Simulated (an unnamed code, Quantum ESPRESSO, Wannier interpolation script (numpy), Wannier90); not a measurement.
# Turning the moments of FeO

The moments of FeO are set along different axes. Does the Hall vector follow them, and does its size change?

Program: the unnamed code. Level of theory: PBEsol, plane waves, spinors with spin–orbit coupling; Wannier interpolation. Results are calculated unless marked as measured.

The database entry behind the starting cell differs from later determinations by our own check (inexact against later determinations), so it need not match the best structure at ambient conditions.

### Step 1. The starting structure

Symmetry: Fm-3m, No. 225, cubic system. Conventional cell: a = 4.311 Å, b = 4.311 Å, c = 4.311 Å, α = 90.00°, β = 90.00°, γ = 90.00°. Fe has 6 O at 2.16 Å nearest. Nearest to O lie 6 Fe at 2.16 Å. Farther neighbours and most contacts between anions are not listed.

As a file:

```cif
data_structure
_symmetry_space_group_name_H-M 'P 1'
_symmetry_Int_Tables_number 1
_cell_length_a 3.0482
_cell_length_b 3.0482
_cell_length_c 3.0482
_cell_angle_alpha 60.000
_cell_angle_beta 60.000
_cell_angle_gamma 60.000
_cell_volume 20.03
loop_
_atom_site_label
_atom_site_type_symbol
_atom_site_fract_x
_atom_site_fract_y
_atom_site_fract_z
_atom_site_occupancy
Fe1 Fe 0.00000 0.00000 0.00000 1
O2 O 0.50000 0.50000 0.50000 1
```

The cell is taken from the Crystallography Open Database. 

### Step 2. SCF on spinors, the unnamed code

Without spin–orbit coupling the anomalous Hall conductivity of a collinear magnet vanishes, so the run uses two-component states. It also sets the energy scale for the windows of the Wannier step. With the coupling on, the direction of the moments lowers the symmetry and decides which components may be finite. A path through the zone is solved too, as a test for the model.

Starting order: parallel moments, majority spin along (0.00, 0.00, 1.00).

input.yaml reads:

```yaml
crystal:
  lattice:
    - [0.0, 2.1554, 2.1554]
    - [2.1554, 0.0, 2.1554]
    - [2.1554, 2.1554, 0.0]
  atoms:
    - { symbol: Fe, position: [0.0, 0.0, 0.0], spin: 4.0, spin_axis: [0.0, 0.0, 1.0] }
    - { symbol: O, position: [0.5, 0.5, 0.5] }
kpoints:
  mp_grid: { grid: [8, 8, 8] }
  band_path:
    path:
      - [0.0, 0.0, 0.0]
      - [0.5, 0.0, 0.5]
      - [0.625, 0.25, 0.625]
      - [0.375, 0.375, 0.75]
      - [0.0, 0.0, 0.0]
      - [0.5, 0.5, 0.5]
    npoints: 15
scf:
  occupations: { method: fermi_dirac, width: 0.05 }
  n_extra_bands: 8
  max_iter: 120
hamiltonian:
  xc: pbesol
  pseudopotentials: { kind: nc_fr }
magnetization:
  noncollinear: true
  spin_orbit: true
basis:
  ecutwfc: 980.0
output:
  write_bands: true
  eigenvalues: true
checkpoint:
  write: ck
```

Command:

```sh
> dft run input.yaml --threads 2 --pin off --max-ram 6144MiB --backend cpu --events-out ev --progress --plain --runs-dir out
```

Numbers of over 12 decimals in the logs are rounded to 6 here.

What it wrote:

```text
Warning: basis.ecutwfc = 980 eV is below the records' recommended 1224.512381 eV, and the density's cutoff is lower with it unless basis.ecutrho_ratio is high enough to keep the records' density cutoff: compare with a run at a higher cutoff
scf.n_extra_bands = 8 over 22 filled bands (N_el = 22.0): the run solves 30 bands
Engine: dft, x86_64-unknown-linux-gnu
Pseudopotentials: kind: nc_fr
[...]
k-point 0: bands = [... 18 lower, 11.1594, 11.1744, 11.1893, 13.7856, 13.8072, 13.8363, 14.4592, 14.7114, ... 4 higher]
  k-point 1: bands = [... 18 lower, 10.9735, 11.8439, 11.8523, 13.9618, 13.9924, 14.0168, 15.1827, 15.1885, ... 4 higher]
  k-point 2: bands = [... 18 lower, 11.2987, 12.9579, 12.9676, 14.3102, 14.3926, 14.4086, 16.1457, 16.1530, ... 4 higher]
  k-point 58: bands = [... 18 lower, 11.5629, 11.5855, 11.6281, 12.3816, 15.2802, 15.3097, 15.3724, 15.6891, ... 4 higher]
[key lines of the parts left out:]
SCF converged after 10 iterations
Magnetization: |M| = 3.9999 μB,  M = (+0.0000, -0.0000, +3.9999) μB
Free energy (F): -3854.874756 eV
Fermi energy:    14.567321 eV
```

The job ended after 9.9 s (2 threads of Intel Xeon 6975P-C (Granite Rapids), shared host; peak memory 0.47 GiB; 20 s of CPU time).

Numbers from this step:

```yaml
fermi_energy: 14.57 eV
magnetization: 4.000 μB
```

The run ends ferromagnetic, in the typed pattern.

The cutoff lies under the one recommended for these potentials, to save time; total energies need not be converged at it.

### Step 3. The Wannier set

Hall sums need up to millions of k-points, far too many to solve directly. Wannier functions carry the Hamiltonian from a coarse mesh to any point. States in the frozen window are kept exactly on the mesh, and the wide outer window gives the s and p orbitals states to project on.

Trial orbitals: Fe 4s, Fe 3d, O 2s and O 2p (20 spinor functions). The windows are counted from the Fermi energy of the run before: outer to 13.5 eV above it, frozen to 0.3 eV.

input.yaml, the sections that differ from step 2:

```yaml
kpoints:
  mp_grid: { grid: [8, 8, 8] }
checkpoint:
  read: ck
  post_process_only: true
output:
  wannier:
    kmesh: [6, 6, 6]
    projections:
      - { species: Fe, l: s, shell: 4 }
      - { species: Fe, l: d, shell: 3 }
      - { species: O, l: s, shell: 2 }
      - { species: O, l: p, shell: 2 }
    seedname: w
    disentanglement: { window: [-6.36, 28.04], frozen_window: [-6.36, 14.86] }
# crystal, scf, hamiltonian, magnetization, basis: as in step 2
```

What it wrote:

```text
[...]
Crystal: 2 atoms, lattice volume = 20.027 Å³
Basis set: ecut = 980 eV, 1411 PW (Γ)
Bands: 30, of which v1, the nominal top of the filled ones, is band 22 counted from 1 (21 counted from 0)
Symmetry: 8 space group operations + 8 with time reversal
[...]
k-points: 59 of 512 (time reversal used)
Projection manifold: j_resolved (fully-relativistic pseudo-atomic orbitals)
[...]
--- Band table (eV; the first three rows and the last of 59) ---
  k-point 0: bands = [... 18 lower, 11.1594, 11.1744, 11.1893, 13.7856, 13.8072, 13.8363, 14.4592, 14.7114, ... 4 higher]
  k-point 1: bands = [... 18 lower, 10.9735, 11.8439, 11.8523, 13.9618, 13.9924, 14.0168, 15.1827, 15.1885, ... 4 higher]
  k-point 2: bands = [... 18 lower, 11.2987, 12.9579, 12.9676, 14.3102, 14.3926, 14.4086, 16.1457, 16.1530, ... 4 higher]
  k-point 58: bands = [... 18 lower, 11.5629, 11.5855, 11.6281, 12.3816, 15.2802, 15.3097, 15.3724, 15.6891, ... 4 higher]
[key lines of the parts left out:]
Magnetization: |M| = 3.9999 μB,  M = (-0.0000, -0.0000, +3.9999) μB
Free energy (F): -3854.874756 eV
Fermi energy:    14.567321 eV
```

Elapsed: 13 s, on 2 threads; peak memory 0.75 GiB; 25 s of CPU time.

The run warns that some states missed the solver's threshold; the test on the path below shows whether that reached the model.

The run wrote the overlaps, projections and energies for the next step.

### Step 4. Sums over the zone

Now the model is summed over the zone. Several meshes show the convergence; the finer ones use the symmetry of the state to skip equivalent points.

A script picks the subspace from the projections, lowers the spread by a short descent, and takes spin and orbital operators from the orthonormalised projections. Pairs of states closer than 0.02 eV are damped in the spin and orbital sums (the key broadening serves the optics alone). Meshes are rounded to multiples of the Wannier mesh, and the results are averaged over the point group, which imposes its zeros and equalities. The tops of the windows are set anew from the energies on the Wannier mesh. Vectors are given as (σ_yz, σ_zx, σ_xy). The axis is that of the majority spin, which the programs print as a positive magnetization (up less down electrons); the magnetic moment of electrons points against their spin, so papers that count along it give the other sign.

berry.in reads:

```
seed = w
model = projections
fermi_energy = 14.56732
temperature = 300
threads = 2
electrons = 14
moments = -0.000 0.000 3.474  0.000 0.000 0.738
meshes = 42 42 42  84 84 84  126 126 126
reduce_mesh = true
outer_window = -6.36 27.65
frozen_window = -6.36 15.11
subspace_iterations = 15
spread_steps = 150
start = atomic
broadening = 0.2
plane = -0.5 -0.0 -0.5  1 0 0  0 0 1
plane_points = 61
node_window = 0.2
node_mesh = 14
tight_binding_limit = true
bands_file = bands.tsv
path = 0 0 0  0.5 0 0.5  0.625 0.25 0.625  0.375 0.375 0.75  0 0 0  0.5 0.5 0.5
check_window = 0.54
```

Command:

```sh
> python berry.py berry.in
```

What it wrote:

```text
Wannier interpolation of Berry-phase quantities

 bands 34, functions 20, k-points 216 (6 6 6), neighbours 8
 states in the outer window: 20 to 25; frozen: 14 to 19
 subspace: Omega_I = 12.7856 A^2 after 15 iterations; least singular value of the projections 4.08e-01; spread descent 17 steps; share on the trial orbitals 0.9934
 total spread 14.8764 A^2
   n      centre (A)                     spread (A^2)
   1    0.0000    0.0000    0.0000     1.9315
   2    0.0000    0.0000    0.0000     2.0277
   3    0.0000    0.0000    0.0000     0.4501
   4    0.0000    0.0000    0.0000     0.4825
   5    0.0000    0.0000    0.0000     0.5144
   6    0.0000    0.0000    0.0000     0.6547
[...]
sums are averaged over 16 operations of the point group (8 with time reversal)
 Fermi level of the model for 14 electrons at 300 K: 14.5585 eV (-9 meV from the typed one)

 bands on the path within 0.54 eV of the Fermi level: miss against the run's own, r.m.s. 7.4 meV, largest 36 meV (273 levels)
 model ready after 12 s

 anomalous Hall conductivity at the Fermi level (S/cm)
   mesh            T = 0: yz          zx          xy    |  T: yz          zx          xy       seconds   points summed
   42   42   42          0.0         0.0      -175.1  |         0.0         0.0      -174.3      22.2     74088
   84   84   84          0.0         0.0      -222.2  |         0.0         0.0      -209.8      15.8     52704
  126  126  126          0.0         0.0      -148.7  |         0.0         0.0      -196.6      46.3    156816
 mesh 42 42 42: spin Hall z:xy x:yz y:zx     -80.3       8.6      15.3; orbital    -283.9    -259.9    -286.6; Nernst   0.000   0.000   0.407
 mesh 84 84 84: spin Hall z:xy x:yz y:zx     -85.7       8.8      15.6; orbital    -284.2    -249.5    -276.0; Nernst   0.000   0.000  -0.630
 mesh 126 126 126: spin Hall z:xy x:yz y:zx     -82.6       8.6      15.6; orbital    -284.7    -255.1    -279.6; Nernst   0.000   0.000  -0.198
 without the off-diagonal position elements, mesh 84 84 84, at T:         0.0         0.0      -205.6
 largest part removed by the averaging on the shifted mesh 42 42 42 (noise of model and mesh): ahc 8, shc 6, ohc 24

 at the Fermi level, T = 300 K: states below 14.000, density of states 1.260 /eV a cell
 anomalous Nernst conductivity yz zx xy (A/(m K)):     0.000     0.000    -0.198
 plasma energies xx yy zz (eV):    4.342    4.342    4.264
 spin moment of the model (muB):    0.000    0.000    4.004
 orbital moment about the atoms (muB):   0.0000   0.0000   0.0748
 spin Hall conductivity ((hbar/e) S/cm); rows current, columns field
   x         0.0        0.0        0.0
             0.0        0.0        8.6
             0.0      -15.6        0.0
   y         0.0        0.0       -8.6
             0.0        0.0        0.0
            15.6        0.0        0.0
   z         0.0      -82.6        0.0
            82.6        0.0        0.0
             0.0        0.0        0.0
 orbital (atom-centred) Hall conductivity ((hbar/e) S/cm); rows current, columns field
   x         0.0        0.0        0.0
             0.0        0.0     -255.1
             0.0      279.6        0.0
   y         0.0        0.0      255.1
             0.0        0.0        0.0
          -279.6        0.0        0.0
   z         0.0     -284.7        0.0
           284.7        0.0        0.0
             0.0        0.0        0.0
[...]
curvature map on 61 x 61 points: largest |Omega| x y z (A^2)      724.9      702.7      743.6

 touching points of neighbouring bands within 0.2 eV: 40 found (5 s; the search isn't exhaustive)
    k (fractional)              lower band  E-EF (eV)  Chern number
   0.0070   0.0070   0.0004       18       0.157 line or unresolved
  -0.1565  -0.0487  -0.2052       15      -0.084 line or unresolved
  -0.0487  -0.1565  -0.2052       15      -0.084 line or unresolved
  -0.3278  -0.3278  -0.3319       15       0.120 line or unresolved
   0.3278   0.3278   0.3319       15       0.120 line or unresolved
   0.0040   0.0040   0.3319       15       0.120 line or unresolved
  -0.0040  -0.0040  -0.3319       15       0.120 line or unresolved
   0.2526  -0.4081  -0.1555       14       0.004 line or unresolved
  -0.4081   0.2526  -0.1555       14       0.004 line or unresolved
   0.4954  -0.2499   0.2455       14      -0.050 line or unresolved
  -0.2499   0.4954   0.2455       14      -0.050 line or unresolved
   0.3898   0.2545  -0.3557       14       0.033 line or unresolved
   0.2545   0.3898  -0.3557       14       0.033 line or unresolved
  -0.3643   0.2582  -0.1061       14       0.082 line or unresolved
   0.2582  -0.3643  -0.1061       14       0.082 line or unresolved
  -0.4957  -0.2499   0.2544       14      -0.050 line or unresolved
  -0.2499  -0.4957   0.2544       14      -0.050 line or unresolved
   0.4416   0.2506  -0.3079       14      -0.031 line or unresolved
   0.2506   0.4416  -0.3079       14      -0.031 line or unresolved
  -0.4990  -0.2499   0.2511       14      -0.050 line or unresolved
  -0.2499  -0.4990   0.2511       14      -0.050 line or unresolved
   0.2499  -0.4786  -0.2287       14      -0.048 line or unresolved
  -0.4786   0.2499  -0.2287       14      -0.048 line or unresolved
  -0.2499  -0.4773   0.2728       14      -0.048 line or unresolved
  -0.4773  -0.2499   0.2728       14      -0.048 line or unresolved
   0.4625   0.2501  -0.2874       14      -0.043 line or unresolved
   0.2501   0.4625  -0.2874       14      -0.043 line or unresolved
   0.2503  -0.4518  -0.2015       14      -0.038 line or unresolved
  -0.4518   0.2503  -0.2015       14      -0.038 line or unresolved
   0.4918   0.2499  -0.2584       14      -0.050 line or unresolved
   0.2499   0.4918  -0.2584       14      -0.050 line or unresolved
  -0.4929  -0.2499   0.2572       14      -0.050 line or unresolved
  -0.2499  -0.4929   0.2572       14      -0.050 line or unresolved
  -0.4667   0.2500  -0.2167       14      -0.044 line or unresolved
   0.2500  -0.4667  -0.2167       14      -0.044 line or unresolved
   0.3891  -0.2546   0.1345       14       0.034 line or unresolved
  -0.2546   0.3891   0.1345       14       0.034 line or unresolved
   0.2499   0.4996  -0.2505       14      -0.050 line or unresolved
   0.4996   0.2499  -0.2505       14      -0.050 line or unresolved
   0.4419  -0.2505   0.1914       14      -0.031 line or unresolved

 done after 113 s
```

It took 1.9 min on 2 threads; peak memory 0.36 GiB; 3.6 min of CPU time.

The model follows the run's bands within 0.54 eV of the Fermi energy to 7.4 meV r.m.s. and 36 meV at worst, inside the 50 and 400 meV that were set as limits.

On the meshes from coarse to fine the Hall conductivity along the spin axis at 300 K reads -174, -210 and -197 S/cm. The last step changes it by about 7 %.

On the meshes from coarse to fine the spin Hall component z:xy at 300 K reads -80, -86 and -83 (hbar/e) S/cm. The last step changes it by about 4 %.

T = 300 K, mesh [126, 126, 126]; the frozen window ends at +0.5 eV, and values beyond are untested. Anomalous Hall conductivity, xy against shift of the Fermi energy, zero at the neutral filling:

shift of the Fermi energy (eV), anomalous Hall conductivity, xy (S/cm) and a bar from the least value:
```
    -1.50         -1 ##########################
    -1.40         -4 ##########################
    -1.35         -2 ##########################
    -1.25         -2 ##########################
    -1.20         -3 ##########################
    -1.10         -8 ##########################
    -1.00          1 ##########################
    -0.95          2 ##########################
    -0.85         -4 ##########################
    -0.75         14 ###########################
    -0.70         18 ###########################
    -0.60        -80 ######################
    -0.55       -143 ####################
    -0.45       -208 #################
    -0.35       -209 #################
    -0.30       -199 #################
    -0.20       -172 ##################
    -0.10       -154 ###################
    -0.05       -190 ##################
     0.00       -197 #################
     0.05       -165 ###################
     0.10       -108 #####################
     0.20       -117 #####################
     0.30       -377 #########
     0.35       -474 #####
     0.45       -586 
     0.55       -448 ######
     0.60       -342 ###########
     0.70       -144 ####################
     0.75        -80 #######################
     0.85        -11 ##########################
     0.95         68 #############################
     1.00         81 ##############################
     1.10         81 ##############################
     1.20         77 #############################
     1.25         89 ##############################
     1.35         39 ############################
     1.40         27 ###########################
     1.50         25 ###########################
```

T = 300 K, mesh [126, 126, 126]; the frozen window ends at +0.5 eV, and values beyond are untested. Table of spin Hall conductivity, z:xy by shift of the Fermi energy, zero at the neutral filling:

| shift of the Fermi energy (eV) | spin Hall conductivity, z:xy ((hbar/e) S/cm) |
| --- | --- |
| -1.50 | -18.2 |
| -1.40 | -18 |
| -1.35 | -18.2 |
| -1.25 | -18.6 |
| -1.20 | -18.6 |
| -1.10 | -18 |
| -1.00 | -19.3 |
| -0.95 | -20 |
| -0.85 | -19.4 |
| -0.75 | -13 |
| -0.70 | -10.9 |
| -0.60 | -40.2 |
| -0.55 | -61.6 |
| -0.45 | -84.3 |
| -0.35 | -89.3 |
| -0.30 | -87.3 |
| -0.20 | -78.4 |
| -0.10 | -68.4 |
| -0.05 | -73.9 |
| 0.00 | -82.6 |
| 0.05 | -81.6 |
| 0.10 | -74.7 |
| 0.20 | -97.4 |
| 0.30 | -189 |
| 0.35 | -246 |
| 0.45 | -309 |
| 0.55 | -246 |
| 0.60 | -199 |
| 0.70 | -108 |
| 0.75 | -68.1 |
| 0.85 | -23.7 |
| 0.95 | 11.4 |
| 1.00 | 14.4 |
| 1.10 | 15.4 |
| 1.20 | 13.9 |
| 1.25 | 11.7 |
| 1.35 | -0.8 |
| 1.40 | -5.2 |
| 1.50 | -9.6 |

### Step 5. The state with spin–orbit coupling, the unnamed code

The moments are set along another axis, and the chain is run anew.

Starting order: parallel moments, majority spin along (0.58, 0.58, 0.58).

input.yaml, the sections that differ from step 3:

```yaml
crystal:
  lattice:
    - [0.0, 2.1554, 2.1554]
    - [2.1554, 0.0, 2.1554]
    - [2.1554, 2.1554, 0.0]
  atoms:
    - { symbol: Fe, position: [0.0, 0.0, 0.0], spin: 4.0, spin_axis: [0.57735027, 0.57735027, 0.57735027] }
    - { symbol: O, position: [0.5, 0.5, 0.5] }
kpoints:
  mp_grid: { grid: [8, 8, 8] }
  band_path:
    path:
      - [0.0, 0.0, 0.0]
      - [0.5, 0.0, 0.5]
      - [0.625, 0.25, 0.625]
      - [0.375, 0.375, 0.75]
      - [0.0, 0.0, 0.0]
      - [0.5, 0.5, 0.5]
    npoints: 15
output:
  write_bands: true
  eigenvalues: true
checkpoint:
  write: ck
# scf, hamiltonian, magnetization, basis: as in step 3
```

Command:

```sh
> dft run input.yaml --threads 2 --pin off --max-ram 6144MiB --backend cpu --events-out ev --progress --plain --runs-dir out
```

What it wrote:

```text
[...]
Crystal: 2 atoms, lattice volume = 20.027 Å³
Basis set: ecut = 980 eV, 1411 PW (Γ)
Bands: 30, of which v1, the nominal top of the filled ones, is band 22 counted from 1 (21 counted from 0)
Symmetry: 6 space group operations + 6 with time reversal
[...]
k-points: 65 of 512 (time reversal used)
[...]
k-point 0: bands = [... 18 lower, 11.1592, 11.1747, 11.1891, 13.7837, 13.8111, 13.8343, 14.4592, 14.7132, ... 4 higher]
  k-point 1: bands = [... 18 lower, 10.9746, 11.8457, 11.8502, 13.9579, 13.9967, 14.0166, 15.1841, 15.1870, ... 4 higher]
  k-point 2: bands = [... 18 lower, 11.3000, 12.9599, 12.9652, 14.3075, 14.3966, 14.4075, 16.1472, 16.1513, ... 4 higher]
  k-point 64: bands = [... 18 lower, 11.8928, 14.0581, 14.0756, 14.9689, 14.9924, 15.1677, 17.3223, 17.3306, ... 4 higher]
[key lines of the parts left out:]
SCF converged after 10 iterations
Magnetization: |M| = 3.9999 μB,  M = (+2.3093, +2.3093, +2.3093) μB
Free energy (F): -3854.874758 eV
Fermi energy:    14.567318 eV
```

It took 11 s on 2 threads; peak memory 0.49 GiB.

This step gave:

```yaml
fermi_energy: 14.57 eV
magnetization: 4.000 μB
```

The run ends ferromagnetic, in the typed pattern.

(Continued in part 2 of 2.)

[Logs and program files are shortened in this print: banners, set-up blocks, solver, clock and traceback lines can be left out without a mark of their own.]

[Logs are printed without paths, hosts, clocks, repeated set-up lines and the standing remarks that a program may print on its own settings, such as how far it seeks lower states.]

[Hosts, paths, dates, database ids (printed as entryN), source tags and the programs' standing remarks are cut or masked in the printed files.]

[Where a cell is said to come from a database of computed structures, the database is the Materials Project.]

[Lattice constants of own cells that a recipe calls measured were typed without a cited source.]

[This study's Quantum ESPRESSO runs used version 7.5.]
